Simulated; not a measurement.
# Knight shifts in TiPd2

Aim: the contact shift that conduction electrons give to the nuclei of TiPd2, and how far it is converged.

Program: an electronic-structure code. Level of theory: DFT, PBE, plane-wave PAW, default files (PAW set soft_2), collinear spin, scalar-relativistic. Results are calculated unless marked as measured.

## 1. The structure

The structure is tetragonal, space group I4/mmm (No. 139). The conventional cell has a = 3.275 Å, b = 3.275 Å, c = 8.776 Å, α = 90.00°, β = 90.00°, γ = 90.00°. Nearest to Pd lie 5 Ti at 2.69 to 3.01 Å and 5 Pd at 2.75 to 2.83 Å. Nearest to Ti lie 10 Pd at 2.69 to 3.01 Å. Farther neighbours are not listed.

Structure file:

```cif
data_structure
_symmetry_space_group_name_H-M 'I4/mmm'
_symmetry_Int_Tables_number 139
_cell_length_a 3.2748
_cell_length_b 3.2748
_cell_length_c 8.7765
_cell_angle_alpha 90.000
_cell_angle_beta 90.000
_cell_angle_gamma 90.000
_cell_volume 94.12
loop_
_atom_site_label
_atom_site_type_symbol
_atom_site_symmetry_multiplicity
_atom_site_Wyckoff_symbol
_atom_site_fract_x
_atom_site_fract_y
_atom_site_fract_z
_atom_site_occupancy
Pd1 Pd 4 e 0.00000 0.00000 0.34314 1
Ti1 Ti 2 a 0.00000 0.00000 0.00000 1
```

The cell is a computed entry of the Materials Project; it need not be the form that is stable at ambient conditions.

## 2. The crystal in a Zeeman field

A field acting on the spins alone polarises the electrons at the Fermi level, and through exchange the cores. The spin density that this leaves at a nucleus gives the contact field (2μ₀/3) μB ρ_s, and its ratio to B is the isotropic contact shift K; the spin-dipolar anisotropy is not included. The field, 400 T, is far above laboratory fields so that the moment stands clear of numerical noise; it splits the spins by 46 meV, against a smearing of 100 meV. The net moment comes from states near the Fermi level, so the mesh must be dense.

Contents of input.yaml:

```yaml
crystal:
  lattice:
    - [-1.637398, 1.637398, 4.388233]
    - [1.637398, -1.637398, 4.388233]
    - [1.637398, 1.637398, -4.388233]
  atoms:
    - { symbol: Pd, position: [0.343135, 0.343135, 0.0] }
    - { symbol: Pd, position: [0.656865, 0.656865, 0.0] }
    - { symbol: Ti, position: [0.0, 0.0, 0.0] }
kpoints:
  mp_grid: { grid: [19, 19, 19] }
scf:
  lower_state_search: "off"
  occupations: { method: fermi_dirac, width: 0.1 }
  convergence: { dr2_threshold: 1.0e-10 }
hamiltonian:
  xc: pbe
output:
  efg:
    contact_densities: true
    quadrupole_moments_barn: { Pd: 0.66, Ti: 0.302 }
  forces: true
  dos: { de: 0.02 }
  write_density: true
  write_potential: true
  elf: true
  volumetric_format: npy
magnetization:
  spin_polarized: true
  magnetic_field: 400
```

Command:

```sh
$ dft run input.yaml --threads 2 --pin off --max-ram 4096MiB --backend cpu --events-out ev --progress --plain --runs-dir out
```

Numbers of over 12 decimals in the logs are rounded to 6 here.

The log of the run:

```text
[a pick of lines, long numbers rounded; other set-up, energy and force rows are left out]
Functional definition: PBE
Basis set: ecut = 420 eV, 939 PW (Γ), exchange–correlation on 72×72×72 points (8 copies of the dense FFT grid, shifted against one another)
Symmetry: 16 space group operations
k-points: 550 of 6859
SCF iter   1: F=—  HF=-16469.296587 eV  |F-HF|=—  |Δ(HF+E_count)|=         —  Δρ=3.36e-1 (↑3.35e-1 ↓3.36e-1)  dr2=3.86e2  dr2_m=1.71e-3  M=0.099 μB ∫|m|=0.099 μB  β_m=1.00  ethr=3.10e-3  ⟨swp⟩=4.8  Hψ=116830  notcnv=0
preconditioner: auto → Kerker (q_TF=auto, 2.737 Å⁻¹)  [metal: Δε(μ)=0.001 eV  Ē_g=5.402 eV  σ=0.100 eV  W_gap=0.00  n_scr=14 (ndim 8)  ℏωp=26.5 eV  f_vac=0.000  D(μ)=4.27/eV (n_scr^D=44)]
SCF iter   2: F=—  HF=-16453.012263 eV  |F-HF|=—  |Δ(HF+E_count)|=    1.63e1  Δρ=1.09e-1 (↑1.09e-1 ↓1.09e-1)  dr2=2.44e1  dr2_m=9.18e-4  M=0.042 μB ∫|m|=0.042 μB  β_m=0.30  ethr=3.10e-3  ⟨swp⟩=4.1  Hψ=95545  notcnv=0
SCF iter   3: F=—  HF=-16449.372869 eV  |F-HF|=—  |Δ(HF+E_count)|=    3.64e0  Δρ=6.92e-2 (↑6.91e-2 ↓6.92e-2)  dr2=9.80e0  dr2_m=3.88e-4  M=0.049 μB ∫|m|=0.049 μB  β_m=0.30  ethr=3.10e-3  ⟨swp⟩=3.1  Hψ=75919  notcnv=0  defer=1244
SCF iter   4: F=—  HF=-16454.382736 eV  |F-HF|=—  |Δ(HF+E_count)|=    5.01e0  Δρ=2.42e-1 (↑2.42e-1 ↓2.39e-1)  dr2=1.77e2  dr2_m=1.27e-2  M=0.275 μB ∫|m|=0.275 μB  β_m=1.00  ethr=3.10e-3  ⟨swp⟩=4.2  Hψ=94160  notcnv=0  defer=675
SCF iter   5: F=—  HF=-16447.630244 eV  |F-HF|=—  |Δ(HF+E_count)|=    6.75e0  Δρ=3.09e-2 (↑3.04e-2 ↓3.09e-2)  dr2=2.52e0  dr2_m=8.67e-3  M=0.080 μB ∫|m|=0.080 μB  β_m=0.30  ethr=3.10e-3  ⟨swp⟩=3.7  Hψ=79941  notcnv=0  defer=105
SCF iter   6: F=—  HF=-16443.422863 eV  |F-HF|=—  |Δ(HF+E_count)|=    4.21e0  Δρ=1.05e-1 (↑1.05e-1 ↓7.52e-2)  dr2=5.30e0  dr2_m=2.84e0  M=4.320 μB ∫|m|=4.320 μB  ethr=3.10e-3  ⟨swp⟩=2.3  Hψ=48684  notcnv=0  defer=2
SCF iter   7: F=—  HF=-16446.456083 eV  |F-HF|=—  |Δ(HF+E_count)|=         —  Δρ=6.27e-2 (↑5.78e-2 ↓6.27e-2)  dr2=3.65e-2  dr2_m=1.55e0  M=1.220 μB ∫|m|=1.243 μB  β_m=0.30  ethr=3.10e-3  ⟨swp⟩=2.1  Hψ=43332  notcnv=0  defer=234
SCF iter   8: F=—  HF=-16446.760147 eV  |F-HF|=—  |Δ(HF+E_count)|=   3.04e-1  Δρ=4.78e-2 (↑4.71e-2 ↓4.78e-2)  dr2=1.92e-2  dr2_m=9.64e-1  M=0.963 μB ∫|m|=1.005 μB  β_m=0.30  ethr=7.60e-5  ⟨swp⟩=2.3  Hψ=58775  notcnv=0  defer=234
SCF iter   9: F=—  HF=-16446.952622 eV  |F-HF|=—  |Δ(HF+E_count)|=   1.92e-1  Δρ=3.74e-2 (↑3.74e-2 ↓3.65e-2)  dr2=7.86e-3  dr2_m=5.87e-1  M=0.778 μB ∫|m|=0.835 μB  β_m=0.30  ethr=4.00e-5  ⟨swp⟩=2.4  Hψ=53707  notcnv=0  defer=234
SCF iter  10: F=—  HF=-16447.073362 eV  |F-HF|=—  |Δ(HF+E_count)|=   1.21e-1  Δρ=2.92e-2 (↑2.92e-2 ↓2.85e-2)  dr2=3.73e-3  dr2_m=3.57e-1  M=0.638 μB ∫|m|=0.704 μB  β_m=0.30  ethr=1.64e-5  ⟨swp⟩=2.3  Hψ=53396  notcnv=0  defer=234
[...]
SCF iter  15: F=—  HF=-16447.279438 eV  |F-HF|=—  |Δ(HF+E_count)|=   8.75e-4  Δρ=1.17e-3 (↑1.17e-3 ↓9.16e-4)  dr2=3.44e-4  dr2_m=3.76e-4  M=0.094 μB ∫|m|=0.104 μB  β_m=0.87  ethr=1.13e-6  ⟨swp⟩=2.0  Hψ=58540  notcnv=0  defer=122
SCF iter  16: F=—  HF=-16447.279672 eV  |F-HF|=—  |Δ(HF+E_count)|=   2.33e-4  Δρ=3.58e-4 (↑3.58e-4 ↓2.38e-4)  dr2=2.00e-5  dr2_m=3.44e-5  M=0.079 μB ∫|m|=0.081 μB  β_m=0.90  ethr=7.18e-7  ⟨swp⟩=2.0  Hψ=58822  notcnv=0  defer=109
SCF iter  17: F=—  HF=-16447.279701 eV  |F-HF|=—  |Δ(HF+E_count)|=   2.94e-5  Δρ=3.95e-5 (↑3.95e-5 ↓1.70e-5)  dr2=7.68e-7  dr2_m=2.33e-7  M=0.072 μB ∫|m|=0.073 μB  β_m=0.95  ethr=4.17e-8  ⟨swp⟩=2.1  Hψ=49575  notcnv=0  defer=107
SCF iter  18: F=—  HF=-16447.279413 eV  |F-HF|=—  |Δ(HF+E_count)|=         —  Δρ=8.48e-4 (↑8.48e-4 ↓8.45e-4)  dr2=1.95e-7  dr2_m=3.09e-4  M=0.048 μB ∫|m|=0.048 μB  β_m=0.95  ethr=1.60e-9  ⟨swp⟩=6.1  Hψ=148488  notcnv=0
SCF iter  19: F=—  HF=-16447.279633 eV  |F-HF|=—  |Δ(HF+E_count)|=   2.20e-4  Δρ=3.75e-4 (↑3.61e-4 ↓3.75e-4)  dr2=4.24e-7  dr2_m=5.83e-5  M=0.061 μB ∫|m|=0.061 μB  β_m=0.97  ethr=4.05e-10  ⟨swp⟩=3.0  Hψ=83793  notcnv=0
SCF iter  20: F=—  HF=-16447.279696 eV  |F-HF|=—  |Δ(HF+E_count)|=   6.36e-5  Δρ=1.46e-4 (↑1.46e-4 ↓5.61e-5)  dr2=7.07e-6  dr2_m=4.22e-6  M=0.070 μB ∫|m|=0.070 μB  β_m=0.99  ethr=4.05e-10  ⟨swp⟩=3.0  Hψ=75560  notcnv=0
SCF iter  21: F=—  HF=-16447.279704 eV  |F-HF|=—  |Δ(HF+E_count)|=   7.95e-6  Δρ=1.53e-4 (↑9.29e-5 ↓1.53e-4)  dr2=4.32e-5  dr2_m=4.18e-7  M=0.072 μB ∫|m|=0.072 μB  β_m=0.74  ethr=4.05e-10  ⟨swp⟩=3.2  Hψ=78871  notcnv=0  recentre
SCF iter  22: F=—  HF=-16447.279700 eV  |F-HF|=—  |Δ(HF+E_count)|=   4.19e-6  Δρ=5.09e-6 (↑5.09e-6 ↓3.84e-6)  dr2=2.88e-9  dr2_m=7.99e-9  M=0.072 μB ∫|m|=0.073 μB  β_m=0.87  ethr=4.05e-10  ⟨swp⟩=2.8  Hψ=68857  notcnv=0
SCF iter  23: F=—  HF=-16447.279700 eV  |F-HF|=—  |Δ(HF+E_count)|=   7.16e-9  Δρ=8.30e-7 (↑8.30e-7 ↓7.40e-7)  dr2=1.71e-10  dr2_m=2.25e-10  M=0.072 μB ∫|m|=0.073 μB  β_m=0.94  ethr=6.00e-12  ⟨swp⟩=2.0  Hψ=58533  notcnv=0
SCF iter  24: F=-16447.279700 eV  HF=-16447.279700 eV  |F-HF|=3.27e-11  |Δ(HF+E_count)|=  2.51e-10  Δρ=1.81e-7 (↑1.80e-7 ↓1.81e-7)  dr2=4.83e-11  dr2_m=9.67e-13  M=0.072 μB ∫|m|=0.073 μB  ethr=1.00e-12  ⟨swp⟩=5.2  Hψ=133143  notcnv=0
SCF converged after 24 iterations
Magnetization: 0.0723 μB (24.0362 up, 23.9638 down)
Absolute magnetization: 0.0729 μB (∫|ρ↑−ρ↓|, with the PAW one-centre terms)
Per-site moments (μB) at R_I (Å): [(0.00742281, 1.111265), (0.00742281, 1.111265), (0.035420, 1.111265)]
Free energy (F): -16447.279700 eV
Fermi energy:    17.589651 eV
--- Forces (eV/Å), atoms counted from 1 ---
--- PAW observables at the nuclei: V_zz in 10²¹ V/m², potentials from the cell's mean, atoms counted from 1 ---
  atom   1  Pd V_zz =    -8.351314   η = 0.0000   by run symmetry: allowed   C_q = -133.2764 MHz
            electrostatic potential = -7252.677342 V   contact ρ = 865673.412382 e/Å³   contact ρ_s (e/Å³): all electrons +0.282232, valence +0.290344
  atom   2  Pd V_zz =    -8.351314   η = 0.0000   by run symmetry: allowed   C_q = -133.2764 MHz
            electrostatic potential = -7252.677342 V   contact ρ = 865673.412382 e/Å³   contact ρ_s (e/Å³): all electrons +0.282232, valence +0.290344
  atom   3  Ti V_zz =    +1.043563   η = 0.0000   by run symmetry: allowed   C_q = +7.6204 MHz
            electrostatic potential = -2535.526854 V   contact ρ = 56789.572601 e/Å³   contact ρ_s (e/Å³): all electrons +0.001364, valence +0.067128
--- Band table (eV; the first three rows and the last of 1100) ---
  k-point 0 ↑: bands = ["-66.9002", "-66.8669", "-39.8252", "-32.6863", "-32.6450", "-32.6450", "-32.5718", "-32.5718", "-32.4951", "-16.0570", "-15.9982", "-15.9982", "10.5392", "13.3476", "13.5372", "13.8224", "14.1264", "14.4273", "14.9381", "14.9381", "15.2017", "15.2017", "16.0824", "17.0353", "18.4369", "18.4369", "18.4433", "19.5851", "22.3658", "22.7968", "29.4951"]
  k-point 1 ↑: bands = ["-66.8998", "-66.8672", "-39.8247", "-32.6868", "-32.6462", "-32.6443", "-32.5733", "-32.5722", "-32.4949", "-16.0562", "-16.0013", "-16.0010", "10.6331", "13.3724", "13.5738", "13.8220", "14.1131", "14.4249", "14.9273", "14.9355", "15.0952", "15.2404", "15.9873", "17.0945", "18.4337", "18.4533", "18.5235", "19.6090", "22.4704", "22.8474", "28.8212"]
  k-point 2 ↑: bands = ["-66.8986", "-66.8679", "-39.8234", "-32.6882", "-32.6494", "-32.6420", "-32.5780", "-32.5733", "-32.4945", "-16.0541", "-16.0102", "-16.0088", "10.9067", "13.4465", "13.6798", "13.8266", "14.0351", "14.4387", "14.8692", "14.8748", "14.8971", "15.3452", "15.8422", "17.2112", "18.4198", "18.4877", "18.7012", "19.6445", "22.7731", "23.0194", "27.7036"]
  k-point 549 ↓: bands = ["-66.8405", "-66.8260", "-39.7457", "-32.6070", "-32.6048", "-32.5518", "-32.5324", "-32.5101", "-32.5070", "-15.9737", "-15.9239", "-15.9207", "12.5697", "12.6140", "12.6739", "12.9457", "14.2736", "14.3506", "14.8543", "15.0340", "15.5348", "15.8490", "15.8742", "16.8589", "18.1607", "19.3451", "19.3722", "19.5209", "19.8037", "24.8421", "25.2160"]
```

Wall time 3.7 min (2 threads of Arm Neoverse N1, shared host); peak memory 1.2 GiB.

The moment is 0.0723 μB a cell, a spin susceptibility of 33.7 × 10⁻⁶ emu per mole of atoms. With 7.769 T for 1 e/Å³:

| site | nucleus | contact shift (ppm) | from valence states | rest (mostly cores) |
| --- | --- | --- | --- | --- |
| Pd | 105Pd | 5480 | 5640 | -158 |
| Ti | 47Ti | 26 | 1300 | -1280 |

The split depends on the files: semicore shells that they treat as valence count in the first part.

Spin density in the ac plane of the conventional cell at fractional y = 0.000, with atoms of Pd and Ti within 0.2 Å of it.

Ten even steps from '_' (0.00 × 1e-2 e/Å³) to '@' (2.90 × 1e-2 e/Å³), each cell a mean:
```
%%**::________________..--##
==--..__________________::==
....______________________..
____________________________
____________________________
____________________________
____________________________
__....________________....__
......________________......
..__________________________
____________________________
____________________________
____________________________
____________________________
....______________________..
....::..______________..::..
____________________________
____________________________
____________________________
____________________________
..__________________________
::::..__________________..::
**==::__________________::++
@@##--..______________..==%%
```
Columns run along a (3.3 Å), rows up along c (8.8 Å), edges of the conventional cell, whose origin can differ from the input's. Atoms in or near the plane, at fractional coordinates: Pd at (0.00, 0.34), Pd at (0.00, 0.66), Ti at (0.00, 0.00).

## 3. Is the response linear?

The shift is a ratio that holds only while the moment grows in step with the field, so the field is doubled.

input.yaml, as its differences from that of step 2:

```diff
@@ -22,9 +22,4 @@
   forces: true
-  dos: { de: 0.02 }
-  write_density: true
-  write_potential: true
-  elf: true
-  volumetric_format: npy
 magnetization:
   spin_polarized: true
-  magnetic_field: 400
+  magnetic_field: 800
```

The log of the run:

```text
[a pick of lines, long numbers rounded; other set-up, energy and force rows are left out]
[...]
Basis set: ecut = 420 eV, 939 PW (Γ), FFT grids on a1+a3, a2+a3, a3, exchange–correlation on 48×48×72 points (8 copies of the dense FFT grid, shifted against one another)
[... 1 set-up line as in the run before ...]
k-points: 550 of 6859
[...]
SCF converged after 21 iterations
Magnetization: 0.1436 μB (24.0718 up, 23.9282 down)
Absolute magnetization: 0.1447 μB (∫|ρ↑−ρ↓|, with the PAW one-centre terms)
Per-site moments (μB) at R_I (Å): [(0.014729, 1.111265), (0.014729, 1.111265), (0.070382, 1.111265)]
Free energy (F): -16447.282203 eV
Fermi energy:    17.592046 eV
--- Forces (eV/Å), atoms counted from 1 ---
[...]
atom   1  Pd V_zz =    -8.286212   η = 0.0000   by run symmetry: allowed   C_q = -132.2374 MHz
[...]
atom   2  Pd V_zz =    -8.286212   η = 0.0000   by run symmetry: allowed   C_q = -132.2374 MHz
[...]
atom   3  Ti V_zz =    +1.038478   η = 0.0000   by run symmetry: allowed   C_q = +7.5833 MHz
[...]
```

It took 2.6 min on 2 threads; peak memory 1.2 GiB; 5 min of CPU time.

The moment goes from 0.0723 to 0.144 μB, a factor of 1.99, and the shift of Pd from 5480 to 5420 ppm. The response is linear on all sites, to 3 % of the larger of shift and valence part or 3 ppm; the largest move is -59 ppm, on Pd.

## 4. Other settings

Each row names what differs in the settings from the first run, the PAW files staying the same unless named (PBE, default files (PAW set soft_2), mesh 19×19×19, fermi dirac smearing of 0.1 eV, cutoff 420 eV, 400 T). Shifts in ppm; times on 2 threads of Arm Neoverse N1, shared host.

```csv
run,time,χ_s (10⁻⁶ emu/mol),Pd,Ti
first run,3.7 min,33.7,5480,26
cold 0.1 eV,2.8 min,36.0,6990,-65
fermi dirac 0.025 eV,2.7 min,37.0,7190,-67
PBEsol,3 min,33.4,5620,-13
```

## 5. Results

```json
{"105Pd contact shift": "5480 ppm", "47Ti contact shift": "26 ppm", "spin susceptibility": "33.7 × 10⁻⁶ emu per mole of atoms"}
```

**Reading.** The spin part of the Knight shift is 5480 ppm on Pd and 26 ppm on Ti in the first run. For its size, with shifts under 60 ppm counted as 60, Ti moves most with the settings. Another form of smearing at the same width (cold) changes the shift of Ti by -91 ppm; it is narrower in effect than Fermi-Dirac smearing, so mesh noise enters. No row of the table has a finer mesh on this cell, so the value may still hold a sampling error. Narrowing the smearing to 0.025 eV on the same mesh changes the shift of Ti by -94 ppm; a narrower smearing also needs a finer mesh, so this mixes a real change with noise. Another functional changes the shift of Ti by -39 ppm (PBEsol). Over the rows of this table on the first cell the shift spans 5480 to 7190 ppm on Pd and -67 to 26 ppm on Ti. On Ti the runs differ even in sign. On Ti the cores give a negative part that nearly cancels the valence part, as is usual where d states carry the induced moment. 1 further run of this session (failed, refused or on trial settings) is not shown. The orbital shift is left out; on d- and f-block metals such as Pd and Ti it can be large.

[Logs are printed without paths, hosts, clocks, repeated set-up lines and the standing remarks that a program may print on its own settings, such as how far it seeks lower states.]

[Hosts, paths, dates, database ids (printed as entryN), source tags and the programs' standing remarks are cut or masked in the printed files.]
